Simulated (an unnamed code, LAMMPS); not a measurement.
# 47In2O3-53ZnO (mol %) with crystalline order left by the classical run (65 atoms): cost and accuracy of settings

Aim: see how far forces, energy, pressure and gap of 47In2O3-53ZnO (mol %) with crystalline order left by the classical run (65 atoms) move when the settings change, and what each change costs. A setting counts as converged where the r.m.s. difference of forces stays under 1 % of the r.m.s. force.

Calculated with the unnamed code; Kohn-Sham DFT, PBE, PAW (set soft_2), plane waves.

Report form: the programs' logs are mostly left out.

## Step 1: The structure

The cell holds 65 atoms: 18 In, 10 Zn and 37 O. Cell: a = 9.441 Å, b = 9.441 Å, c = 9.441 Å, α = 90.0°, β = 90.0°, γ = 90.0°. 65 atoms (18 Sc, 10 Zn, 37 O) placed at random at 4.13 g/cm³, melted at 5000 K for 10 ps at fixed volume with the Morse and Coulomb pair potential with partial charges (Pedone, Malavasi, Menziani, Cormack and Segre, J. Phys. Chem. B 110, 11780 (2006)). Quenched from 5000 K to 300 K at 300 K/ps and fixed volume, held 10 ps at zero pressure, then minimised at fixed cell. Then Sc was replaced by In and the cell scaled by 1.027 (the potential has no terms for the new elements, so the cell is a start for a DFT relaxation).

Limits known from the start: The quench rate of 300 K/ps far exceeds what a furnace or splat quench reaches, so expect more defects and frozen-in strain than in a real sample. The network of bonds at the start is that of the classical potential that made the cell, and needn't be the one that DFT or experiment would give.

## Step 2: Making the structure

A classical potential supplies the starting structure, since it reaches far longer times than DFT.

This step: classical MD, Morse and Coulomb pair potential with partial charges (Pedone, Malavasi, Menziani, Cormack and Segre, J. Phys. Chem. B 110, 11780 (2006)) (LAMMPS 22 Jul 2025 - Update 4).

The input, in.lmp:

```
# melt-quench of Sc18Zn10O37
units metal
atom_style charge
boundary p p p
region box block 0 9.3798 0 9.3798 0 9.3798
create_box 3 box
mass 1 44.9559   # Sc
mass 2 65.3800   # Zn
mass 3 15.9990   # O
create_atoms 1 random 18 57950 NULL overlap 1.5 maxtry 2000
create_atoms 2 random 10 57957 NULL overlap 1.5 maxtry 2000
create_atoms 3 random 37 57964 NULL overlap 1.5 maxtry 2000
pair_style hybrid/overlay pedone 5.5 coul/long 8.0
pair_coeff * * coul/long
pair_coeff 1 3 pedone 0.000333 3.144445 3.200000 2.6   # Sc-O
pair_coeff 2 3 pedone 0.001221 3.150679 2.851850 1   # Zn-O
pair_coeff 3 3 pedone 0.042395 1.379316 3.618701 22   # O-O
set type 1 charge 1.8
set type 2 charge 1.2
set type 3 charge -1.2
kspace_style pppm 1.0e-4
neigh_modify delay 0 every 1 check yes
thermo_style custom step time temp pe press density
thermo_modify norm yes
timestep 0.002
thermo 100
min_style cg
minimize 1e-4 1e-4 200 2000
reset_timestep 0
velocity all create 5000 57951 mom yes dist gaussian
fix lim all nve/limit 0.05
fix lan all langevin 5000 5000 0.2 57952 zero yes
thermo 500
run 1000 post no
# [... 10 lines left out ...]
thermo 1666
fix md all npt temp 300 300 0.2 iso 0 0 2
run 5000 post no
unfix md
thermo 100
min_style cg
minimize 0 1e-3 2000 20000
write_dump all custom glass.dump id type xs ys zs modify sort id
```

Started as:

```bash
$ lmp -in in.lmp -log none -nocite
```

## Step 3: Plane-wave single point

This run is the reference for what follows, at a cutoff of 420 eV.

The input, input.yaml:

```yaml
crystal:
  lattice:
    - [9.44147, 0.0, 0.0]
    - [0.0, 9.44147, 0.0]
    - [0.0, 0.0, 9.44147]
  atoms:
    - { symbol: In, position: [0.25731, 0.69514, 0.19767] }
    - { symbol: In, position: [0.43741, 0.20591, 0.42237] }
    - { symbol: In, position: [0.59758, 0.69237, 0.21599] }
    - { symbol: In, position: [0.92576, 0.02496, 0.22294] }
    - { symbol: In, position: [0.60454, 0.35834, 0.72228] }
    - { symbol: In, position: [0.37291, 0.86519, 0.49955] }
    - { symbol: In, position: [0.09379, 0.52257, 0.46431] }
    - { symbol: In, position: [0.07831, 0.57865, 0.89532] }
[... 53 atom lines left out ...]
    - { symbol: O, position: [0.59676, 0.34611, 0.49003] }
    - { symbol: O, position: [0.17781, 0.91489, 0.61081] }
    - { symbol: O, position: [0.75386, 0.85003, 0.69771] }
    - { symbol: O, position: [0.73662, 0.51085, 0.21061] }
kpoints:
  mp_grid: { grid: [2, 2, 2] }
hamiltonian:
  xc: pbe
scf:
  occupations: { method: gaussian, width: 0.05 }
output:
  forces: true
  stress: true
  populations: true
  dos:
    method: { smearing: { sigma: 0.08 } }
    de: 0.1
    projected: { site_lists: { In: [In], O: [O], Zn: [Zn] } }
  eigenvalues: true
  write_density: true
  write_potential: true
  volumetric_format: npy
```

Started as:

```bash
$ dft run input.yaml --threads 4 --pin off --max-ram 8192MiB --backend cpu --events-out ev --progress --plain --runs-dir out
```

It took 65 s on 4 threads of Intel Xeon Platinum 8375C at 2.90GHz (Ice Lake), shared host; peak memory 6 GiB; 4.2 min of CPU time.

Read from the output:

- free energy: -154941.8488 eV
- free energy per atom: -2383.7208 eV/atom
- SCF cycles: 10
- pressure: 1.732 GPa
- r.m.s. force component: 0.3519 eV/Å
- longest force: 1.484 eV/Å
- Fermi energy: 8.419 eV
- gap (highest filled to lowest empty level): 0.3175 eV
- spilling of the projection: 0.00486

The r.m.s. force component of 0.35 eV/Å and the pressure of 1.7 GPa set the scale for the differences below.

## Step 4: K-mesh 3×3×3

A denser mesh tests the sampling of the Brillouin zone.

input.yaml, the sections that differ from step 3:

```yaml
kpoints:
  mp_grid: { grid: [3, 3, 3] }
output:
  forces: true
  stress: true
  populations: intrinsic
  dos:
    method: { smearing: { sigma: 0.08 } }
    de: 0.1
    projected: { site_lists: { In: [In], O: [O], Zn: [Zn] } }
  eigenvalues: true
# crystal, hamiltonian, scf: as in step 3
```

Run time: 3.5 min. Hardware: 4 threads; peak memory 6.5 GiB.

Forces differ from the reference by 1.2 meV/Å r.m.s., 0.33 % of their size, within a tolerance of 1 %; the energy by -0.39 meV/atom. It took 3.5 min and 10 cycles; the reference's time can't be set against it, since the two runs asked for unlike analyses.

## Step 5: Γ point alone

Dropping to Γ tests how far the cell itself samples the zone.

input.yaml, the sections that differ from step 4:

```yaml
kpoints:
  mp_grid: { grid: [1, 1, 1] }
output:
  forces: true
  stress: true
  populations: true
  dos:
    method: { smearing: { sigma: 0.15 } }
    de: 0.1
    projected: { site_lists: { In: [In], O: [O], Zn: [Zn] } }
  eigenvalues: true
# crystal, hamiltonian, scf: as in step 4
```

Elapsed: 11 s, on 4 threads; peak memory 1.2 GiB; 39 s of CPU time.

Forces differ from the reference by 37 meV/Å r.m.s., 10 % of their size, far over a tolerance of 1 %; the energy by +25 meV/atom and the pressure by -0.041 GPa. The setting is coarser than the default on purpose.

## Step 6: Support functions low

The cell is solved in localised support functions. The level low gives here a grid of 54×54×54 points and a radius of 3.63 Å.

This step: Kohn-Sham DFT, PBE, PAW (set soft_2), localised support functions (low) (unnamed code).

input.yaml, the sections that differ from step 5:

```yaml
kpoints:
  mp_grid: { grid: [2, 2, 2] }
scf:
  occupations: { method: gaussian, width: 0.05 }
  eigensolver: { kind: { support_functions: { accuracy: low } } }
  max_iter: 150
output:
  forces: true
  stress: true
# crystal, hamiltonian: as in step 5
```

Run time: 2 min. Hardware: 4 threads; peak memory 2.4 GiB; 7.2 min of CPU time.

The program notes that the band table was not solved further than the SCF left it and it switched symmetry off.

Keys that differ from the reference: support_functions.accuracy = "low" and scf.max_iter = 150.

Forces differ from the reference by 1.4 meV/Å r.m.s., 0.41 % of their size, within a tolerance of 1 %; the energy by -6.0 meV/atom and the pressure by -0.036 GPa. It took 2 min and 13 cycles; the reference's time can't be set against it, since the two runs asked for unlike analyses. The two runs also began from different starting densities, which bears on cycles and time.

## Step 7: Cutoff 600 eV

The basis is enlarged, to see how much basis error the reference still holds. It goes from 420 to 600 eV.

This step: Kohn-Sham DFT, PBE, PAW (set soft_2), plane waves (unnamed code).

input.yaml, the sections that differ from step 6:

```yaml
scf:
  occupations: { method: gaussian, width: 0.05 }
output:
  forces: true
  stress: true
  populations: intrinsic
  dos:
    method: { smearing: { sigma: 0.15 } }
    de: 0.1
    projected: { site_lists: { In: [In], O: [O], Zn: [Zn] } }
  eigenvalues: true
basis:
  ecutwfc: "600 eV"
# crystal, kpoints, hamiltonian: as in step 6
```

Run time: 1.7 min. Hardware: 4 threads; peak memory 6.5 GiB; 6.5 min of CPU time.

The program notes that it cut back its work space to fit the memory limit.

Forces differ from the reference by 1.2 meV/Å r.m.s., 0.35 % of their size, within a tolerance of 1 %; the energy by -5.1 meV/atom and the pressure by -0.042 GPa. It took 1.7 min and 10 cycles; the reference's time can't be set against it, since the two runs asked for unlike analyses.

## Step 8: Spin polarised

Spin is switched on, but no starting moments are typed.

input.yaml, the sections that differ from step 7:

```yaml
scf:
  occupations: { method: gaussian, width: 0.05 }
  lower_state_search: "off"
output:
  forces: true
  stress: true
  populations: intrinsic
  dos:
    method: { smearing: { sigma: 0.1 } }
    de: 0.1
    projected: { site_lists: { In: [In], O: [O], Zn: [Zn] } }
  eigenvalues: true
magnetization:
  spin_polarized: true
# crystal, kpoints, hamiltonian: as in step 7
# basis: removed
```

It took 2.4 min on 4 threads; peak memory 6.7 GiB.

The program notes that spin was on with no starting moments.

Keys that differ from the reference: magnetization.spin_polarized = true and scf.lower_state_search = "off".

Forces differ from the reference by 0.01 meV/Å r.m.s., 0.003 % of their size. It took 2.4 min and 16 cycles; the reference's time can't be set against it, since the two runs asked for unlike analyses. The run ended on the unpolarised solution; from a start without moments that doesn't show that none is preferred.

Read from the output:

- free energy: -154941.8488 eV
- free energy per atom: -2383.7208 eV/atom
- SCF cycles: 16
- pressure: 1.732 GPa
- r.m.s. force component: 0.3519 eV/Å
- longest force: 1.484 eV/Å
- Fermi energy: 8.419 eV
- gap (highest filled to lowest empty level): 0.3175 eV

Length of the force by element and coordination:

```
element  coordination  atoms  mean length of the force (eV/Å)  spread  least   most
     In           all     18                            0.638   0.306  0.141   1.48
     In             4      2                             1.22   0.259  0.965   1.48
     In             5      6                            0.692   0.191  0.417  0.936
     In             6     10                            0.488   0.201  0.141  0.877
      O           all     37                            0.565   0.212  0.134   1.05
      O             3      5                            0.648   0.227  0.266  0.864
      O             4     29                            0.543   0.212  0.134   1.05
      O             5      3                            0.645   0.107  0.500  0.754
     Zn           all     10                            0.375   0.155  0.203  0.688
     Zn             4      3                            0.497   0.168  0.280  0.688
     Zn             5      6                            0.317   0.123  0.203  0.548
     Zn             6      1                            0.357       0  0.357  0.357
```

Intrinsic-atomic-orbital charges by element and coordination:

| element | coordination | atoms | mean charge (e) | spread | least | most |
| --- | --- | --- | --- | --- | --- | --- |
| In | all | 18 | 1.08 | 0.0503 | 1.00 | 1.18 |
| In | 4 | 2 | 1.15 | 0.0076 | 1.14 | 1.16 |
| In | 5 | 6 | 1.10 | 0.0526 | 1.01 | 1.18 |
| In | 6 | 10 | 1.06 | 0.0309 | 1.00 | 1.12 |
| O | all | 37 | -0.920 | 0.106 | -1.19 | -0.769 |
| O | 3 | 5 | -0.876 | 0.0591 | -0.944 | -0.805 |
| O | 4 | 29 | -0.909 | 0.0975 | -1.15 | -0.769 |
| O | 5 | 3 | -1.10 | 0.0669 | -1.19 | -1.04 |
| Zn | all | 10 | 1.46 | 0.0217 | 1.42 | 1.50 |
| Zn | 4 | 3 | 1.46 | 0.0296 | 1.42 | 1.50 |
| Zn | 5 | 6 | 1.45 | 0.0182 | 1.42 | 1.48 |
| Zn | 6 | 1 | 1.47 | 0 | 1.47 | 1.47 |

States in the cell by windows of 1 eV, zero at the Fermi level; the larger projections on atomic orbitals stand beside the total:

```csv
from (eV),to (eV),total up,total down,O p,Zn d,In p,O s,In d
-18,-17,19.9,19.9,0.1,0.2,4.1,30.3,3.4
-17,-16,10.9,10.9,0.1,0.2,2.1,17.4,1.5
-16,-14,0.0,0.0,0.0,0.0,0.0,0.0,0.0
-14,-13,36.3,36.3,1.5,0.0,0.2,0.5,70.2
-13,-12,49.0,49.0,1.5,0.1,0.5,3.0,92.7
-12,-11,4.8,4.8,0.2,0.0,0.1,1.3,7.8
-11,-7,0.0,0.0,0.0,0.0,0.0,0.0,0.0
-7,-6,7.2,7.2,6.6,4.2,0.4,0.2,0.2
-6,-5,35.0,35.0,17.0,46.2,1.7,0.6,0.4
-5,-4,30.4,30.4,17.6,35.5,2.1,0.9,0.4
-4,-3,20.1,20.1,25.9,6.1,3.8,1.0,0.5
-3,-2,22.1,22.1,35.6,2.7,3.1,0.6,0.6
-2,-1,27.2,27.2,48.0,2.4,1.6,0.4,0.8
-1,0,18.9,18.9,34.1,2.1,0.4,0.1,0.5
0,1,0.1,0.1,0.0,0.0,0.0,0.1,0.0
1,2,0.8,0.8,0.5,0.0,0.1,0.3,0.0
2,3,2.0,2.0,1.4,0.0,0.6,0.6,0.0
3,4,5.1,5.1,3.1,0.0,1.7,1.1,0.0
4,5,8.3,8.3,4.4,0.0,2.6,1.2,0.0
```

Between -19 and -18 eV lie 13 more states.

The levels nearest the highest filled one (over half full), pooled over k-points and spins:

| level less the highest filled one (eV) | occupation |
| --- | --- |
| -0.0055 | 1 |
| -0.0055 | 1 |
| -0.0016 | 1 |
| -0.0016 | 1 |
| 0 | 1 |
| 0 | 1 |
| 0.318 | 0 |
| 0.318 | 0 |
| 1.62 | 0 |
| 1.62 | 0 |
| 1.69 | 0 |
| 1.69 | 0 |

## Step 9: Cutoff 200 eV

The basis is cut, and this run measures the price in accuracy. It goes from 420 to 200 eV.

input.yaml, the sections that differ from step 8:

```yaml
scf:
  occupations: { method: gaussian, width: 0.05 }
output:
  forces: true
  stress: true
  populations: true
  dos:
    method: { smearing: { sigma: 0.15 } }
    de: 0.1
    projected: { site_lists: { In: [In], O: [O], Zn: [Zn] } }
  eigenvalues: true
basis:
  ecutwfc: "200 eV"
# crystal, kpoints, hamiltonian: as in step 8
# magnetization: removed
```

Wall time 48 s (4 threads); peak memory 2.5 GiB.

The program notes that the cutoff lies under the one recommended for these potentials.

Forces differ from the reference by 534 meV/Å r.m.s., 152 % of their size, far over a tolerance of 1 %; the energy by +6571 meV/atom and the pressure by +6.7 GPa. The setting is coarser than the default on purpose.

## Step 10: Changed: scf.mixing.preconditioner = "ldos"

Changed here: scf.mixing.preconditioner = "ldos".

Changes to input.yaml since step 9:

```diff
@@ -13,2 +13,3 @@
   occupations: { method: gaussian, width: 0.05 }
+  mixing: { preconditioner: ldos }
 output:
@@ -22,3 +23 @@
   eigenvalues: true
-basis:
-  ecutwfc: "200 eV"
```

Run time: 70 s. Hardware: 4 threads; peak memory 6 GiB; 4.5 min of CPU time.

Forces differ from the reference by 0.01 meV/Å r.m.s., 0.0029 % of their size, well within a tolerance of 1 %.

## Step 11: All settings compared

Differences are against the plane-wave reference (Kohn-Sham DFT, PBE, PAW (set soft_2), plane waves), whose r.m.s. force component is 0.352 eV/Å. Energies are set beside the reference only for runs with its functional, potentials and electron count. The program adds a Pulay correction for the finite basis to its stress, so pressure follows the cutoff otherwise than in a code without one. Times are for 4 threads of Intel Xeon Platinum 8375C at 2.90GHz (Ice Lake), shared host. The reference's time includes the DOS and grids, which some other runs skip.

```csv
run,"Δ force, r.m.s. (meV/Å)",share of r.m.s. force (%),Δ energy (meV/atom),Δ pressure (GPa),Δ gap (eV),cycles,time,host memory (GiB)
reference,-,-,-,-,-,10,65 s,6.0
k-mesh 3×3×3,1.15,0.328,-0.386,0.0146,0.0014,10,3.5 min,6.5
Γ point alone,36.6,10.4,25.3,-0.0408,-0.0039,10,11 s,1.2
support functions low,1.44,0.408,-5.99,-0.0363,0.002,13,2 min,2.4
cutoff 600 eV,1.24,0.351,-5.07,-0.0416,0.0016,10,1.7 min,6.5
spin polarised §,0.01,0.003,0,0,0,16,2.4 min,6.7
cutoff 200 eV,534,152,6571,6.73,-,14,48 s,2.5
scf.mixing.preconditioner = "ldos",0.01,0.0029,0,0,1.0e-4,13,70 s,6.0
```

§ No starting moments were typed, so this run doesn't test for magnetism.

(Continued in part 2 of 2.)

[Logs are printed without paths, hosts, clocks, repeated set-up lines and the standing remarks that a program may print on its own settings, such as how far it seeks lower states.]

[Hosts, paths, dates, database ids (printed as entryN), source tags and the programs' standing remarks are cut or masked in the printed files.]
